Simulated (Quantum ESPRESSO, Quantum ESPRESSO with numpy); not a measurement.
Computed results, one entry a study.

**SrO: polar coupling, polarons and model mobilities**

It takes space group P6_3/mmc (No. 194, hexagonal). Conventional cell: a = 4.187 Å, b = 4.187 Å, c = 5.046 Å, α = 90.00°, β = 90.00°, γ = 120.00°. Nearest to Sr lie 5 O at 2.42 to 2.52 Å. Nearest to O lie 5 Sr at 2.42 to 2.52 Å. Farther neighbours and most contacts between anions are not listed.

```yaml
method: DFT LDA, scalar-relativistic, plane waves, PseudoDojo norm-conserving pseudopotentials
program: Quantum ESPRESSO 7.5 and Quantum ESPRESSO with numpy post-processing
settings_of_one_run: cutoff 84 Ry, 6×6×6 k-mesh, fixed occupations, acoustic sum rule “simple”, q direction (0, 0, 1)
notes: The continuum model cannot tell whether a carrier traps itself on a few atoms, as holes do in many halides and oxides. Two models stand side by side: the polaron model dresses the carrier and counts polar modes alone, while the relaxation-time model keeps the bare mass and adds acoustic and impurity scattering, so their mobilities need not agree. Hellwarth’s formula also reads low where kT is well under the phonon energy, by about 3kT/2ħω. These are closed-form models on parabolic, isotropic bands, good for trends. They leave out intervalley, optical deformation and piezoelectric scattering, so where polar coupling is weak the mobilities can be several times too high, for holes up to ten times. Semilocal functionals usually give gaps that are too small, and light masses that are too light along with them. Spin–orbit coupling is left out, which can shift and split bands of the heavier elements.
electron_polaron: α = 1.8, binding 109 meV, Hellwarth mobility (polar modes) 42.8 cm²/Vs at 300 K
hole_polaron: α = 3.74, binding 234 meV, Hellwarth mobility (polar modes) 5.8 cm²/Vs at 300 K
electron_mobility_model_300_k_1e17_cm_minus3: 108 cm²/Vs
electron_hydrogenic_level: 56.1 meV, effective-mass donor or acceptor, conductivity mass and static constant
electron_bohr_radius: 13.2 Å
```

The relaxation-time mobilities include in-scattering, computed again from the inputs after a first pass without it. Both carriers couple with intermediate strength, and form large polarons of raised mass.

Wall times in the study that this comes from, which may hold more runs than are used here (LDA, SrO, 4 atoms, cutoff 84 Ry), on shared hosts:

| program | run | k-mesh | dense mesh | hardware | runs | wall time |
| --- | --- | --- | --- | --- | --- | --- |
| Quantum ESPRESSO's pw.x | SCF | 6×6×4 | – | 4 MPI ranks of Arm Neoverse V2 | 5 | 13 to 16 s each |
| Quantum ESPRESSO's pw.x | cell relaxation | 6×6×6 | – | 4 MPI ranks of Arm Neoverse V2 | 1 | 2.4 min |
| Quantum ESPRESSO's pw.x | SCF | 6×6×6 | – | 4 MPI ranks of Arm Neoverse V2 | 1 | 20 s |
| Quantum ESPRESSO's pw.x | states at fixed density | 18×18×12 | 18×18×12 | 4 MPI ranks of Arm Neoverse V2 | 1 | 1.9 min |
| Quantum ESPRESSO's pw.x | bands at fixed density | – | – | 4 MPI ranks of Arm Neoverse V2 | 8 | 2.3 to 88 s each |
| Quantum ESPRESSO's pw.x | relaxation of atoms | 6×6×4 | – | 4 MPI ranks of Arm Neoverse V2 | 2 | 73 to 85 s each |
| Quantum ESPRESSO's ph.x | phonons by linear response | 6×6×6 | – | 4 MPI ranks of Arm Neoverse V2 | 1 | 7.8 min |
| Quantum ESPRESSO's dynmat.x | zone-centre modes, IR and Raman | 6×6×6 | – | 1 thread of Arm Neoverse V2 | 3 | 0.47 s each |

Each time is that of one step. Some steps read the files of earlier runs, which need not all be listed here.

[Launcher and loader lines and one remark on files are left out of these logs.]

[Logs are printed without paths, hosts, clocks, repeated set-up lines and the standing remarks that a program may print on its own settings, such as how far it seeks lower states.]

[Hosts, paths, dates, database ids (printed as entryN), source tags and the programs' standing remarks are cut or masked in the printed files.]
